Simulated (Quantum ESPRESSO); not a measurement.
# RbMnF3: a ladder in the functional

Aim: see how far moments and order energies of RbMnF3 move with the functional, and what each rung costs.

Main program and level: Quantum ESPRESSO 7.5; LDA with U = 4 eV on Mn d (ortho-atomic projectors); plane waves with GBRV 1.5 LDA potentials, no spin-orbit coupling (settings of the first rung).

This is a report of a sequence of runs, with most program output left out.

## Step 1: Set-up

Symmetry: Pm-3m, No. 221, cubic system. Conventional cell: a = 4.232 Å, b = 4.232 Å, c = 4.232 Å, α = 90.00°, β = 90.00°, γ = 90.00°. Nearest to Rb lie 12 F at 2.99 Å. Nearest to Mn lie 6 F at 2.12 Å. Nearest to F lie 2 Mn at 2.12 Å and 4 Rb at 2.99 Å. Farther neighbours and most contacts between anions are not listed.

The cell comes from Materials Project 2023-11-01, a database of computed structures, and need not be the stable phase.

## Step 2: Rung 1, start ferro +

pw.in reads:

```
&CONTROL
  calculation = 'scf'
  prefix = 'pwscf'
  outdir = './tmp'
  pseudo_dir = './pseudo'
  disk_io = 'nowf'
/
&SYSTEM
  ibrav = 0
  nat = 5
  ntyp = 3
  ecutwfc = 40
  ecutrho = 280
  nbnd = 34
  occupations = 'smearing'
  smearing = 'fd'
  degauss = 0.00999582
  nspin = 2
  starting_magnetization(1) = 0
  starting_magnetization(2) = 0.3
  starting_magnetization(3) = 0
/
&ELECTRONS
  conv_thr = 1d-08
  electron_maxstep = 150
  mixing_beta = 0.3
/
ATOMIC_SPECIES
Rb     85.4678 rb_lda_v1.uspp.F.UPF
Mn     54.9380 mn_lda_v1.5.uspp.F.UPF
F      18.9984 f_lda_v1.4.uspp.F.UPF
CELL_PARAMETERS angstrom
   4.2324721400    0.0000000000    0.0000000000
   0.0000000000    4.2324721400    0.0000000000
   0.0000000000    0.0000000000    4.2324721400
ATOMIC_POSITIONS crystal
Rb      0.0000000000    0.0000000000    0.0000000000
Mn      0.5000000000    0.5000000000    0.5000000000
F       0.5000000000    0.0000000000    0.5000000000
F       0.5000000000    0.5000000000    0.0000000000
F       0.0000000000    0.5000000000    0.5000000000
K_POINTS automatic
6 6 6 0 0 0
HUBBARD {ortho-atomic}
U Mn-3d 4.0000
```

Started as:

```console
$ OMP_NUM_THREADS=1 mpirun -n 2 pw.x -nk 2 -in pw.in > pw.out
```

Wall time 38 s (2 MPI ranks of Intel Xeon Platinum 8175M at 2.50GHz (Skylake/Cascade Lake), shared host); peak memory 0.36 GiB.

Spin moment in the atom's sphere by atom:

| atom | spin moment in the atom's sphere (μB) |
| --- | --- |
| Rb1 | 0.00 |
| Mn2 | 4.23 |
| F3 | 0.06 |
| F4 | 0.06 |
| F5 | 0.06 |

This step gave:

```yaml
magnetization: 5 μB
final_state: ferromagnetic
```

## Step 3: Rung 1, start antiferro q=(0,0,1/2) +-

The wavevector q is in fractions of the reciprocal vectors of the crystal's primitive cell, as the cells of these inputs are built from it; moments change sign between cells as cos(2π q·R).

pw.in reads:

```
&CONTROL
  calculation = 'scf'
  prefix = 'pwscf'
  outdir = './tmp'
  pseudo_dir = './pseudo'
  disk_io = 'nowf'
/
&SYSTEM
  ibrav = 0
  nat = 10
  ntyp = 4
  ecutwfc = 40
  ecutrho = 280
  nbnd = 59
  occupations = 'smearing'
  smearing = 'fd'
  degauss = 0.00999582
  nspin = 2
  starting_magnetization(1) = 0
  starting_magnetization(2) = 0.3
  starting_magnetization(3) = -0.3
  starting_magnetization(4) = 0
/
&ELECTRONS
  conv_thr = 2d-08
  electron_maxstep = 150
  mixing_beta = 0.3
/
ATOMIC_SPECIES
Rb     85.4678 rb_lda_v1.uspp.F.UPF
Mn1    54.9380 mn_lda_v1.5.uspp.F.UPF
Mn2    54.9380 mn_lda_v1.5.uspp.F.UPF
F      18.9984 f_lda_v1.4.uspp.F.UPF
CELL_PARAMETERS angstrom
   4.2324721400    0.0000000000    0.0000000000
   0.0000000000    4.2324721400    0.0000000000
   0.0000000000    0.0000000000    8.4649442800
ATOMIC_POSITIONS crystal
Rb      0.0000000000    0.0000000000    0.0000000000
Rb      0.0000000000    0.0000000000    0.5000000000
Mn1     0.5000000000    0.5000000000    0.2500000000
Mn2     0.5000000000    0.5000000000    0.7500000000
F       0.5000000000    0.0000000000    0.2500000000
F       0.5000000000    0.0000000000    0.7500000000
F       0.5000000000    0.5000000000    0.0000000000
F       0.5000000000    0.5000000000    0.5000000000
F       0.0000000000    0.5000000000    0.2500000000
F       0.0000000000    0.5000000000    0.7500000000
K_POINTS automatic
6 6 3 0 0 0
HUBBARD {ortho-atomic}
U Mn1-3d 4.0000
U Mn2-3d 4.0000
```

Elapsed: 2.3 min, on 2 MPI ranks; peak memory 0.71 GiB.

Spin moment in the atom's sphere by atom:

| atom | spin moment in the atom's sphere (μB) |
| --- | --- |
| Rb1 | 0.00 |
| Rb2 | 0.00 |
| Mn3 | 4.22 |
| Mn4 | -4.22 |
| F5 | 0.06 |
| F6 | -0.06 |
| F7 | 0.00 |
| F8 | 0.00 |
| F9 | 0.06 |
| F10 | -0.06 |

Read from the output:

- magnetization: 0 μB
- final state: antiferromagnetic

## Step 4: Rung 2, start ferro +

pw.in reads:

```
&CONTROL
  calculation = 'scf'
  prefix = 'pwscf'
  outdir = './tmp'
  pseudo_dir = './pseudo'
  disk_io = 'nowf'
/
&SYSTEM
  ibrav = 0
  nat = 5
  ntyp = 3
  ecutwfc = 40
  ecutrho = 280
  nbnd = 34
  occupations = 'smearing'
  smearing = 'fd'
  degauss = 0.00999582
  nspin = 2
  starting_magnetization(1) = 0
  starting_magnetization(2) = 0.3
  starting_magnetization(3) = 0
/
&ELECTRONS
  conv_thr = 1d-08
  electron_maxstep = 150
  mixing_beta = 0.3
/
ATOMIC_SPECIES
Rb     85.4678 rb_pbesol_v1.uspp.F.UPF
Mn     54.9380 mn_pbesol_v1.5.uspp.F.UPF
F      18.9984 f_pbesol_v1.4.uspp.F.UPF
CELL_PARAMETERS angstrom
   4.2324721400    0.0000000000    0.0000000000
   0.0000000000    4.2324721400    0.0000000000
   0.0000000000    0.0000000000    4.2324721400
ATOMIC_POSITIONS crystal
Rb      0.0000000000    0.0000000000    0.0000000000
Mn      0.5000000000    0.5000000000    0.5000000000
F       0.5000000000    0.0000000000    0.5000000000
F       0.5000000000    0.5000000000    0.0000000000
F       0.0000000000    0.5000000000    0.5000000000
K_POINTS automatic
6 6 6 0 0 0
HUBBARD {ortho-atomic}
U Mn-3d 4.0000
```

It took 37 s on 2 MPI ranks; peak memory 0.36 GiB; 73 s of CPU time.

Read from the output:

| Quantity | Value |
| --- | --- |
| magnetization | 5 μB |
| final state | ferromagnetic |
| largest moment | 4.242 μB |

## Step 5: Rung 2, start antiferro q=(0,0,1/2) +-

pw.in reads:

```
&CONTROL
  calculation = 'scf'
  prefix = 'pwscf'
  outdir = './tmp'
  pseudo_dir = './pseudo'
  disk_io = 'nowf'
/
&SYSTEM
  ibrav = 0
  nat = 10
  ntyp = 4
  ecutwfc = 40
  ecutrho = 280
  nbnd = 59
  occupations = 'smearing'
  smearing = 'fd'
  degauss = 0.00999582
  nspin = 2
  starting_magnetization(1) = 0
  starting_magnetization(2) = 0.3
  starting_magnetization(3) = -0.3
  starting_magnetization(4) = 0
/
&ELECTRONS
  conv_thr = 2d-08
  electron_maxstep = 150
  mixing_beta = 0.3
/
ATOMIC_SPECIES
Rb     85.4678 rb_pbesol_v1.uspp.F.UPF
Mn1    54.9380 mn_pbesol_v1.5.uspp.F.UPF
Mn2    54.9380 mn_pbesol_v1.5.uspp.F.UPF
F      18.9984 f_pbesol_v1.4.uspp.F.UPF
CELL_PARAMETERS angstrom
   4.2324721400    0.0000000000    0.0000000000
   0.0000000000    4.2324721400    0.0000000000
   0.0000000000    0.0000000000    8.4649442800
ATOMIC_POSITIONS crystal
Rb      0.0000000000    0.0000000000    0.0000000000
Rb      0.0000000000    0.0000000000    0.5000000000
Mn1     0.5000000000    0.5000000000    0.2500000000
Mn2     0.5000000000    0.5000000000    0.7500000000
F       0.5000000000    0.0000000000    0.2500000000
F       0.5000000000    0.0000000000    0.7500000000
F       0.5000000000    0.5000000000    0.0000000000
F       0.5000000000    0.5000000000    0.5000000000
F       0.0000000000    0.5000000000    0.2500000000
F       0.0000000000    0.5000000000    0.7500000000
K_POINTS automatic
6 6 3 0 0 0
HUBBARD {ortho-atomic}
U Mn1-3d 4.0000
U Mn2-3d 4.0000
```

Elapsed: 2.3 min, on 2 MPI ranks; peak memory 0.71 GiB.

Read from the output:

```
magnetization  : 0 μB
final state    : antiferromagnetic
largest moment : 4.235 μB
```

## Step 6: Rung 3, start ferro +

pw.in reads:

```
&CONTROL
  calculation = 'scf'
  prefix = 'pwscf'
  outdir = './tmp'
  pseudo_dir = './pseudo'
  disk_io = 'nowf'
/
&SYSTEM
  ibrav = 0
  nat = 5
  ntyp = 3
  ecutwfc = 40
  ecutrho = 280
  nbnd = 34
  occupations = 'smearing'
  smearing = 'fd'
  degauss = 0.00999582
  nspin = 2
  starting_magnetization(1) = 0
  starting_magnetization(2) = 0.3
  starting_magnetization(3) = 0
/
&ELECTRONS
  conv_thr = 1d-08
  electron_maxstep = 150
  mixing_beta = 0.3
/
ATOMIC_SPECIES
Rb     85.4678 rb_pbe_v1.uspp.F.UPF
Mn     54.9380 mn_pbe_v1.5.uspp.F.UPF
F      18.9984 f_pbe_v1.4.uspp.F.UPF
CELL_PARAMETERS angstrom
   4.2324721400    0.0000000000    0.0000000000
   0.0000000000    4.2324721400    0.0000000000
   0.0000000000    0.0000000000    4.2324721400
ATOMIC_POSITIONS crystal
Rb      0.0000000000    0.0000000000    0.0000000000
Mn      0.5000000000    0.5000000000    0.5000000000
F       0.5000000000    0.0000000000    0.5000000000
F       0.5000000000    0.5000000000    0.0000000000
F       0.0000000000    0.5000000000    0.5000000000
K_POINTS automatic
6 6 6 0 0 0
HUBBARD {ortho-atomic}
U Mn-3d 4.0000
```

Wall time 39 s (2 MPI ranks); peak memory 0.37 GiB; 77 s of CPU time.

This step gave:

| Property | Result |
| --- | --- |
| magnetization | 5 μB |
| final state | ferromagnetic |
| largest moment | 4.252 μB |

## Step 7: Rung 3, start antiferro q=(0,0,1/2) +-

pw.in reads:

```
&CONTROL
  calculation = 'scf'
  prefix = 'pwscf'
  outdir = './tmp'
  pseudo_dir = './pseudo'
  disk_io = 'nowf'
/
&SYSTEM
  ibrav = 0
  nat = 10
  ntyp = 4
  ecutwfc = 40
  ecutrho = 280
  nbnd = 59
  occupations = 'smearing'
  smearing = 'fd'
  degauss = 0.00999582
  nspin = 2
  starting_magnetization(1) = 0
  starting_magnetization(2) = 0.3
  starting_magnetization(3) = -0.3
  starting_magnetization(4) = 0
/
&ELECTRONS
  conv_thr = 2d-08
  electron_maxstep = 150
  mixing_beta = 0.3
/
ATOMIC_SPECIES
Rb     85.4678 rb_pbe_v1.uspp.F.UPF
Mn1    54.9380 mn_pbe_v1.5.uspp.F.UPF
Mn2    54.9380 mn_pbe_v1.5.uspp.F.UPF
F      18.9984 f_pbe_v1.4.uspp.F.UPF
CELL_PARAMETERS angstrom
   4.2324721400    0.0000000000    0.0000000000
   0.0000000000    4.2324721400    0.0000000000
   0.0000000000    0.0000000000    8.4649442800
ATOMIC_POSITIONS crystal
Rb      0.0000000000    0.0000000000    0.0000000000
Rb      0.0000000000    0.0000000000    0.5000000000
Mn1     0.5000000000    0.5000000000    0.2500000000
Mn2     0.5000000000    0.5000000000    0.7500000000
F       0.5000000000    0.0000000000    0.2500000000
F       0.5000000000    0.0000000000    0.7500000000
F       0.5000000000    0.5000000000    0.0000000000
F       0.5000000000    0.5000000000    0.5000000000
F       0.0000000000    0.5000000000    0.2500000000
F       0.0000000000    0.5000000000    0.7500000000
K_POINTS automatic
6 6 3 0 0 0
HUBBARD {ortho-atomic}
U Mn1-3d 4.0000
U Mn2-3d 4.0000
```

Wall time 2.6 min (2 MPI ranks); peak memory 0.7 GiB.

Numbers from this step:

```yaml
magnetization: 0 μB
final_state: antiferromagnetic
largest_moment: 4.245 μB
```

## Step 8: Rung 4, start ferro +

pw.in reads:

```
&CONTROL
  calculation = 'scf'
  prefix = 'pwscf'
  outdir = './tmp'
  pseudo_dir = './pseudo'
  disk_io = 'nowf'
/
&SYSTEM
  ibrav = 0
  nat = 5
  ntyp = 3
  ecutwfc = 40
  ecutrho = 280
  nbnd = 34
  input_dft = 'wc'
  occupations = 'smearing'
  smearing = 'fd'
  degauss = 0.00999582
  nspin = 2
  starting_magnetization(1) = 0
  starting_magnetization(2) = 0.3
  starting_magnetization(3) = 0
/
&ELECTRONS
  conv_thr = 1d-08
  electron_maxstep = 150
  mixing_beta = 0.3
/
ATOMIC_SPECIES
Rb     85.4678 rb_pbe_v1.uspp.F.UPF
Mn     54.9380 mn_pbe_v1.5.uspp.F.UPF
F      18.9984 f_pbe_v1.4.uspp.F.UPF
CELL_PARAMETERS angstrom
   4.2324721400    0.0000000000    0.0000000000
   0.0000000000    4.2324721400    0.0000000000
   0.0000000000    0.0000000000    4.2324721400
ATOMIC_POSITIONS crystal
Rb      0.0000000000    0.0000000000    0.0000000000
Mn      0.5000000000    0.5000000000    0.5000000000
F       0.5000000000    0.0000000000    0.5000000000
F       0.5000000000    0.5000000000    0.0000000000
F       0.0000000000    0.5000000000    0.5000000000
K_POINTS automatic
6 6 6 0 0 0
HUBBARD {ortho-atomic}
U Mn-3d 4.0000
```

Wall time 38 s (2 MPI ranks); peak memory 0.33 GiB.

This step gave:

| Quantity | Value |
| --- | --- |
| magnetization | 5 μB |
| final state | ferromagnetic |
| largest moment | 4.241 μB |

## Step 9: Rung 4, start antiferro q=(0,0,1/2) +-

pw.in reads:

```
&CONTROL
  calculation = 'scf'
  prefix = 'pwscf'
  outdir = './tmp'
  pseudo_dir = './pseudo'
  disk_io = 'nowf'
/
&SYSTEM
  ibrav = 0
  nat = 10
  ntyp = 4
  ecutwfc = 40
  ecutrho = 280
  nbnd = 59
  input_dft = 'wc'
  occupations = 'smearing'
  smearing = 'fd'
  degauss = 0.00999582
  nspin = 2
  starting_magnetization(1) = 0
  starting_magnetization(2) = 0.3
  starting_magnetization(3) = -0.3
  starting_magnetization(4) = 0
/
&ELECTRONS
  conv_thr = 2d-08
  electron_maxstep = 150
  mixing_beta = 0.3
/
ATOMIC_SPECIES
Rb     85.4678 rb_pbe_v1.uspp.F.UPF
Mn1    54.9380 mn_pbe_v1.5.uspp.F.UPF
Mn2    54.9380 mn_pbe_v1.5.uspp.F.UPF
F      18.9984 f_pbe_v1.4.uspp.F.UPF
CELL_PARAMETERS angstrom
   4.2324721400    0.0000000000    0.0000000000
   0.0000000000    4.2324721400    0.0000000000
   0.0000000000    0.0000000000    8.4649442800
ATOMIC_POSITIONS crystal
Rb      0.0000000000    0.0000000000    0.0000000000
Rb      0.0000000000    0.0000000000    0.5000000000
Mn1     0.5000000000    0.5000000000    0.2500000000
Mn2     0.5000000000    0.5000000000    0.7500000000
F       0.5000000000    0.0000000000    0.2500000000
F       0.5000000000    0.0000000000    0.7500000000
F       0.5000000000    0.5000000000    0.0000000000
F       0.5000000000    0.5000000000    0.5000000000
F       0.0000000000    0.5000000000    0.2500000000
F       0.0000000000    0.5000000000    0.7500000000
K_POINTS automatic
6 6 3 0 0 0
HUBBARD {ortho-atomic}
U Mn1-3d 4.0000
U Mn2-3d 4.0000
```

The job ended after 2.5 min (2 MPI ranks; peak memory 0.71 GiB; 4.9 min of CPU time).

This step gave:

| Property | Result |
| --- | --- |
| magnetization | 0 μB |
| final state | antiferromagnetic |
| largest moment | 4.234 μB |

## Step 10: Rung 5, start ferro +

pw.in reads:

```
&CONTROL
  calculation = 'scf'
  prefix = 'pwscf'
  outdir = './tmp'
  pseudo_dir = './pseudo'
  disk_io = 'nowf'
/
&SYSTEM
  ibrav = 0
  nat = 5
  ntyp = 3
  ecutwfc = 40
  ecutrho = 280
  nbnd = 34
  input_dft = 'revpbe'
  occupations = 'smearing'
  smearing = 'fd'
  degauss = 0.00999582
  nspin = 2
  starting_magnetization(1) = 0
  starting_magnetization(2) = 0.3
  starting_magnetization(3) = 0
/
&ELECTRONS
  conv_thr = 1d-08
  electron_maxstep = 150
  mixing_beta = 0.3
/
ATOMIC_SPECIES
Rb     85.4678 rb_pbe_v1.uspp.F.UPF
Mn     54.9380 mn_pbe_v1.5.uspp.F.UPF
F      18.9984 f_pbe_v1.4.uspp.F.UPF
CELL_PARAMETERS angstrom
   4.2324721400    0.0000000000    0.0000000000
   0.0000000000    4.2324721400    0.0000000000
   0.0000000000    0.0000000000    4.2324721400
ATOMIC_POSITIONS crystal
Rb      0.0000000000    0.0000000000    0.0000000000
Mn      0.5000000000    0.5000000000    0.5000000000
F       0.5000000000    0.0000000000    0.5000000000
F       0.5000000000    0.5000000000    0.0000000000
F       0.0000000000    0.5000000000    0.5000000000
K_POINTS automatic
6 6 6 0 0 0
HUBBARD {ortho-atomic}
U Mn-3d 4.0000
```

Elapsed: 35 s, on 2 MPI ranks; peak memory 0.36 GiB.

Read from the output:

| Property | Result |
| --- | --- |
| magnetization | 5 μB |
| final state | ferromagnetic |
| largest moment | 4.261 μB |

## Step 11: Rung 5, start antiferro q=(0,0,1/2) +-

pw.in reads:

```
&CONTROL
  calculation = 'scf'
  prefix = 'pwscf'
  outdir = './tmp'
  pseudo_dir = './pseudo'
  disk_io = 'nowf'
/
&SYSTEM
  ibrav = 0
  nat = 10
  ntyp = 4
  ecutwfc = 40
  ecutrho = 280
  nbnd = 59
  input_dft = 'revpbe'
  occupations = 'smearing'
  smearing = 'fd'
  degauss = 0.00999582
  nspin = 2
  starting_magnetization(1) = 0
  starting_magnetization(2) = 0.3
  starting_magnetization(3) = -0.3
  starting_magnetization(4) = 0
/
&ELECTRONS
  conv_thr = 2d-08
  electron_maxstep = 150
  mixing_beta = 0.3
/
ATOMIC_SPECIES
Rb     85.4678 rb_pbe_v1.uspp.F.UPF
Mn1    54.9380 mn_pbe_v1.5.uspp.F.UPF
Mn2    54.9380 mn_pbe_v1.5.uspp.F.UPF
F      18.9984 f_pbe_v1.4.uspp.F.UPF
CELL_PARAMETERS angstrom
   4.2324721400    0.0000000000    0.0000000000
   0.0000000000    4.2324721400    0.0000000000
   0.0000000000    0.0000000000    8.4649442800
ATOMIC_POSITIONS crystal
Rb      0.0000000000    0.0000000000    0.0000000000
Rb      0.0000000000    0.0000000000    0.5000000000
Mn1     0.5000000000    0.5000000000    0.2500000000
Mn2     0.5000000000    0.5000000000    0.7500000000
F       0.5000000000    0.0000000000    0.2500000000
F       0.5000000000    0.0000000000    0.7500000000
F       0.5000000000    0.5000000000    0.0000000000
F       0.5000000000    0.5000000000    0.5000000000
F       0.0000000000    0.5000000000    0.2500000000
F       0.0000000000    0.5000000000    0.7500000000
K_POINTS automatic
6 6 3 0 0 0
HUBBARD {ortho-atomic}
U Mn1-3d 4.0000
U Mn2-3d 4.0000
```

The job ended after 2.5 min (2 MPI ranks; peak memory 0.7 GiB).

This step gave:

| Quantity | Value |
| --- | --- |
| magnetization | 0 μB |
| final state | antiferromagnetic |
| largest moment | 4.255 μB |

[end of part 1 of 2]

[Logs and program files are shortened in this print: banners, set-up blocks, solver, clock and traceback lines can be left out without a mark of their own.]

[Logs are printed without paths, hosts, clocks, repeated set-up lines and the standing remarks that a program may print on its own settings, such as how far it seeks lower states.]

[Hosts, paths, dates, database ids (printed as entryN), source tags and the programs' standing remarks are cut or masked in the printed files.]

[Where a cell is said to come from a database of computed structures, the database is the Materials Project.]
